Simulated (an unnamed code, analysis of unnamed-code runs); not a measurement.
# Cs_Na (0) in a 56-atom cell of Na2MoO4 (Fd-3m), part 2 of 2

How does the lattice of Na2MoO4 (Fd-3m) respond to Cs_Na at charge 0, and which states lie at the filling edge? The model is a cell of 56 host atoms with 1 Na taken out and 1 Cs put in.

unnamed code; plane-wave PAW DFT, PBEsol; relaxation and single points of a defect supercell.

So far: Set-up; Relaxation, PBEsol.

## (3) Levels and charges at this geometry

Level of this step: plane-wave PAW DFT, PBEsol; single point of a neutral defect supercell on the structure relaxed with PBEsol; PAW set soft_1 (unnamed code).

This run also reports how far each state near the gap is spread.

q0.point/input.yaml

```yaml
crystal:
  checkpoint: "../q0.relax_smeared.run"
  host: checkpoint
basis:
  ecutwfc: 420
  xc_grid: 2
hamiltonian:
  xc: pbesol
  pseudopotentials: { kind: paw, paw: { folder: soft_1 }, xc_functional: pbe }
kpoints:
  mp_grid: { grid: [1, 1, 1] }
scf:
  occupations: { method: fermi_dirac, width: 0.01 }
  max_iter: 100
output:
  forces: true
  eigenvalues: true
  charged_corrections:
    epsilon: 2.94
    static_epsilon: 6.43
    defect_position: [0.375, 0.625, 0.875]
  eigenstates: { localisation: true }
  populations: true
  band_densities: [{ bands: [v1, v1] }, { bands: [c1, c1] }]
  write_density: true
  write_potential: true
  volumetric_format: npy
  elf: true
checkpoint:
  read: "../q0.relax_smeared.run"
  write: "../q0.point.run"
  compress: false
  write_wavefunctions: false
  write_every: 100000
```

Launch:

```bash
$ dft run input.yaml --threads 4 --pin off --max-ram 11304MiB --backend cpu --events-out ev --progress --plain --runs-dir out
```

Numbers of over 12 decimals in the logs are rounded to 6 here.

The program printed:

```text
[...]
crystal.checkpoint: the structure is that of <dir>, a `relax` run, at its step 6: its result, under pbesol at a charge of 0 e; 56 atoms read, 0 with a starting moment; crystal.structure_sha256 for this input is
[...]
Crystal: 56 atoms, lattice volume = 750.087 Å³
Basis set: ecut = 420 eV, 14771 PW (Γ), exchange–correlation on 128×128×128 points (8 copies of the dense FFT grid, shifted against one another)
Bands: 280, of which v1, the nominal top of the filled ones, is band 224 counted from 1 (223 counted from 0)
Symmetry: 1 space group operations
[...]
k-points: 1
[...]
SCF iter   1: F=—  HF=-84884.279253 eV  |F-HF|=—  |Δ(HF+E_count)|=         —  Δρ=1.06e-6  dr2=9.83e-9  ethr=6.93e-12  ⟨swp⟩=5.0  Hψ=704  notcnv=0
[...]
SCF iter   2: F=-84884.279253 eV  HF=-84884.279253 eV  |F-HF|=1.16e-9  |Δ(HF+E_count)|=  2.18e-10  Δρ=6.21e-7  dr2=4.12e-9  ethr=2.19e-12  ⟨swp⟩=7.0  Hψ=1306  notcnv=0
SCF 1 converged in 2 iterations: F = -84884.279253 eV  dr2 = 4.12e-9
[...]
SCF converged after 2 iterations
Free energy (F): -84884.279253 eV
[...]
Internal energy: -84884.279253 eV  (E = F + TS)
E sigma→0 (E₀):  -84884.279253 eV
Fermi energy:    6.782494 eV
[...]
--- Forces (eV/Å), atoms counted from 1 ---
  atom   1  Na     0.00189405    -0.00020073    -0.00154832
  atom   2  Na    -0.00143951     0.00097161    -0.00115602
  [... 1 atom left out ...]
  atom   4  Na     0.00034980    -0.00118269     0.00058147
  [... 1 atom left out ...]
  atom   6  Na    -0.00044827    -0.00022358     0.00034631
  [... 3 atoms left out ...]
  atom  10  Na    -0.00021032     0.00054914    -0.00067230
  [... 3 atoms left out ...]
  atom  14  Cs    -0.00074854    -0.00083544    -0.00077069
  [... 10 atoms left out ...]
  atom  25  O      0.00356457     0.00314582     0.00373402
  [... 4 atoms left out ...]
  atom  30  O     -0.00314793     0.00526959     0.00464843
  [... 3 atoms left out ...]
  atom  34  O      0.00485420     0.00420554    -0.00292297
  [... 9 atoms left out ...]
  atom  44  O     -0.00524675    -0.00185696     0.00479654
  [... 5 atoms left out ...]
  atom  50  O     -0.00319372    -0.00316587    -0.00296335
  [... 3 atoms left out ...]
  atom  54  O      0.00388119    -0.00325668    -0.00438286
  [... 2 atoms left out ...]
  max |Σ_I F_I| component: 5.48e-5 eV/Å
--- Band table (eV) ---
[...]
--- Löwdin populations: 56 sites ---
  site symbol       q [e]
     0     Na      8.2559
     1     Na      8.2762
  [... 1 atom left out ...]
     3     Na      8.2762
  [... 1 atom left out ...]
     5     Na      8.2762
  [... 3 atoms left out ...]
     9     Na      8.2761
  [... 3 atoms left out ...]
    13     Cs      8.0514
  [... 10 atoms left out ...]
    24      O      6.6851
  [... 4 atoms left out ...]
    29      O      6.6849
  [... 3 atoms left out ...]
    33      O      6.6850
  [... 9 atoms left out ...]
    43      O      6.6849
  [... 5 atoms left out ...]
    49      O      6.6850
  [... 3 atoms left out ...]
    53      O      6.6849
  [... 2 atoms left out ...]
  spilling = 0.004852 (of n_electrons = 448.000000)
--- Band densities, each state counted as filled ---
  window                                       electrons  max residual (eV)  cut levels
  bands: [v1, v1]                               2.000000             1.7e-9           1
  bands: [c1, c1]                               2.000000             1.5e-5           0
```

The job ended after 4.3 s (4 threads of Arm Neoverse V1, shared host; peak memory 0.91 GiB; 15 s of CPU time).

From eigenstates.tsv, first k-point; energies on the run's zero. The participation number counts the atoms that a state is spread over, of 56; bands count from 0.

```tsv
spin	band	energy (eV)	occupation	participation	largest share on	share
both	218	4.496	2.00	25.2	O52	0.05
both	219	4.512	2.00	19.2	O38	0.12
both	220	4.512	2.00	19.2	O38	0.12
both	221	4.539	2.00	31.0	O44	0.05
both	222	4.625	2.00	16.1	O34	0.13
both	223	4.625	2.00	16.0	O50	0.14
both	224	8.933	0.00	19.6	Mo19	0.09
both	225	9.037	0.00	19.8	Mo20	0.10
both	226	9.037	0.00	20.1	Mo19	0.10
both	227	9.053	0.00	18.5	Mo17	0.13
both	228	9.053	0.00	18.8	Mo17	0.12
```

Under PBEsol at the zone centre alone, the highest filled state is spread over 16 of 56 atoms, and the lowest empty one, 4.31 eV above it, is spread over 20 of 56 atoms.

Löwdin populations of the atoms near the centre, and their excess over far atoms of the same element, which can also hold differences between inequivalent host sites (the log counts sites from 0):

```tsv
atom	distance from the centre (Å)	electrons	excess
Cs14	0.01	8.051	-
O50	2.72	6.685	-0.017
O44	2.73	6.685	-0.017
O54	2.73	6.685	-0.017
O30	2.73	6.685	-0.017
O34	2.74	6.685	-0.017
O25	2.74	6.685	-0.016
Na4	3.26	8.276	0.017
```

Smooth density of the highest filled band in the ac plane at fractional y = 0.625, through the centre, with atoms of Na and Cs and O within 0.45 Å of it.

Ten steps, logarithmic in the rise over the least value, from '0' (0.00 Å⁻³) to '9' (0.21 Å⁻³), each cell a mean:
```
3344323454433223233322233
6677523554443235566532234
8999633540343258999642235
7877523443454258988642235
5534323344553235645432223
3322222333433233333332222
2222222222222222222223332
2222222345543222222234542
2222222368853222222346542
2222222359953222222346532
2222222479842222222334322
2222222478753222222223222
2222322345543223332222222
2234432233332335543222222
2355532222222356643222222
3466432233222345332222222
2344322344432233222222222
2233222467642222222222222
2222222479853222222223333
2222223479732222222223543
2222223589732222222234653
2222223467532222222235543
2222222333322222222234432
2233222233222222222222322
```
Columns run along a (9.1 Å), rows up along c (9.1 Å). Atoms in or near the plane, at fractional coordinates: Na at (0.12, 0.62), Na at (0.63, 0.13), Cs at (0.37, 0.87), Na at (0.87, 0.37), O at (0.38, 0.57), O at (0.88, 0.12), O at (0.07, 0.88), O at (0.62, 0.38), O at (0.13, 0.37), O at (0.67, 0.87), O at (0.37, 0.18), O at (0.87, 0.63).

Smooth density of the lowest empty band in the ac plane at fractional y = 0.625, through the centre, with atoms of Na and Cs and O within 0.45 Å of it.

Ten steps, logarithmic in the rise over the least value, from '_' (0.000 Å⁻³) to '@' (0.050 Å⁻³), each cell a mean:
```
--....::..____......____..::::..__--==--::..__::==
::--##**==..__::--::::..__::--==--####++--::..__..
##@@@@%%++::__::::__..::__::==##%%@@%%++::......--
##@@****==--....::..::::__..==##@@##**::__..::::==
++++::::--::..__..::::::____::==++::::--::__::::--
::::__..::::::..____________________--++--__....::
________..::::::::::..________....__--++--..::..__
..______....::::==++==::____......__..::::--****--
::__..::____....==####==__....::......::**%%%%%%++
::__....______..==%%%%==__........::::==##%%****==
....________..==%%@@##....____..::::--==++++::..::
....::::..__..==##%%++::==--....::----====--..____
__::==++==....--====..--++==::--++++==----::..____
__..++%%**::..::::::__..::::..##%%**==--::..______
..::**%%##::__..........__..==##%%++--::..::::....
--++%%%%--....____..::::....**%%**..______..::..::
==++****::--==--..::----..__==**++::________..::--
======::..==++==::++**==::__::----::______..::----
----::..__::--::==@@%%++::____..........__..======
--::::......__::**@@%%==..______..__..::----**##++
::......::..__--%%@@++..______..::__..==**##%%%%==
____........__::++**++--....__....__..--**%%**++::
::__......______::----::::::..________..--==::..--
==....____________....::::::::..____..________::++
```
Columns run along a (9.1 Å), rows up along c (9.1 Å). Atoms in or near the plane, at fractional coordinates: Na at (0.12, 0.62), Na at (0.63, 0.13), Cs at (0.37, 0.87), Na at (0.87, 0.37), O at (0.38, 0.57), O at (0.88, 0.12), O at (0.07, 0.88), O at (0.62, 0.38), O at (0.13, 0.37), O at (0.67, 0.87), O at (0.37, 0.18), O at (0.87, 0.63).

Electrostatic potential energy in the ac plane at fractional y = 0.625, through the centre, with atoms of Na and Cs and O within 0.45 Å of it. With pseudopotentials it is smooth inside the atoms' cores, unlike the true potential.

Values in eV, 13 rows by 16 columns, each cell a mean:
```
 -4 -10   6   9  -2 -14 -15  -7   6   9  -1   0  10  10   7   4
-19 -35  -7   7 -10 -16 -16 -15   4   3 -31 -30   4   9   9   9
  6  -2   7   8  -2 -13 -14  -6   7   9  -5  -8   3   6   9  11
  9   3   1   6   7   5   5   8  10  10   8   4   2   2   4  10
  4 -34 -38  -3   8  -2  -9   7  10  10   9   8   5 -26 -30   3
  6 -19 -22   3   8 -22 -35  -5   6   8  10  11  10  -7 -10   8
  9   8   8  10  11   5  -3   2   2   5   8  11  10   7   6   8
  8 -13 -21   4  10  10   9   6   5 -20 -24   4   5 -25 -33  -2
  9 -16 -26  -1   5   8  10  10   9 -14 -19   5   5 -24 -32  -1
 11  10   6   3   1  -2  -1  10  10   8   7   9   9   7   6   9
 11  10   9   6   2 -29 -32   2   7 -16 -25   0   9  -4 -13   6
  8   9  10  10   9  -3  -6   8   5 -28 -38  -6   8 -19 -31  -2
  3   7  10  10   9   6   5   7   7   3   1   8  10   7   2   3
```
Columns run along a (9.1 Å; values clipped at the 3rd and 97th percentile), rows up along c (9.1 Å). Atoms in or near the plane, at fractional coordinates: Na at (0.12, 0.62), Na at (0.63, 0.13), Cs at (0.37, 0.87), Na at (0.87, 0.37), O at (0.38, 0.57), O at (0.88, 0.12), O at (0.07, 0.88), O at (0.62, 0.38), O at (0.13, 0.37), O at (0.67, 0.87), O at (0.37, 0.18), O at (0.87, 0.63).

From the caveats of place-levels on the PBEsol run of this state at the zone centre alone, each cut to its opening words:

- charge 0: its only k-point is the zone centre, where a defect's energies can be off by tenths of an eV or more
- charge 0: its alignment with the host at atomic sites is doubtful: the mean over the far sites moves by -0.1350 eV from their farther parts to their nearer, more than [...]

## (4) Summary of results

```yaml
charge: 0
total_moment: none, the run has no spin polarisation
energy_gained_in_the_first_finished_relaxation_of_this_state_as_set_up: 3.65 eV, from the randomly displaced start
largest_displacement_from_the_ideal_sites: 0.36 Å
neighbours_of_cs14: O 2.73, O 2.73, O 2.73, O 2.73, O 2.73, O 2.73 Å
move_of_cs14_off_its_site: 0.00 Å
highest_filled_state_at_the_first_k_point: spread over 16 of 56 atoms
lowest_empty_state_at_the_first_k_point: 4.31 eV above it, spread over 20 of 56 atoms
```

What this shows: At charge 0 the cell relaxes by 3.65 eV from its start (a figure that depends in part on that start) in its first finished relaxation; after the last one (PBEsol) atoms stand up to 0.36 Å from the ideal sites; at the first k-point the highest filled state is spread over 16 of 56 atoms and the lowest empty one lies 4.31 eV above it. place-levels (PBEsol) holds charge 0 at 0 μB, and puts (0/−1) at 4.51 eV (with band filling) above the valence top, with a gap of 4.45 eV. The energy fell by 3.646 eV from the randomly displaced start; against the sites as typed, O50 ends farthest off, by 0.36 Å, once the mean shift is taken out. Keep in mind: sampling at the zone centre alone can move energies of charged and open-shell states by tenths of an eV or more in cells of this size; PBEsol makes the gap too small and tends to spread out bound carriers; spin–orbit coupling, which can matter with heavy atoms, is left out.

[Logs are printed without paths, hosts, clocks, repeated set-up lines and the standing remarks that a program may print on its own settings, such as how far it seeks lower states.]

[Hosts, paths, dates, database ids (printed as entryN), source tags and the programs' standing remarks are cut or masked in the printed files.]

[A defect's name tells the site on which it was built; relaxed atoms can leave that site.]

[For some hosts the program warned that the k-mesh of the response run may be too coarse for force constants and the static dielectric constant; such warnings are not shown here.]
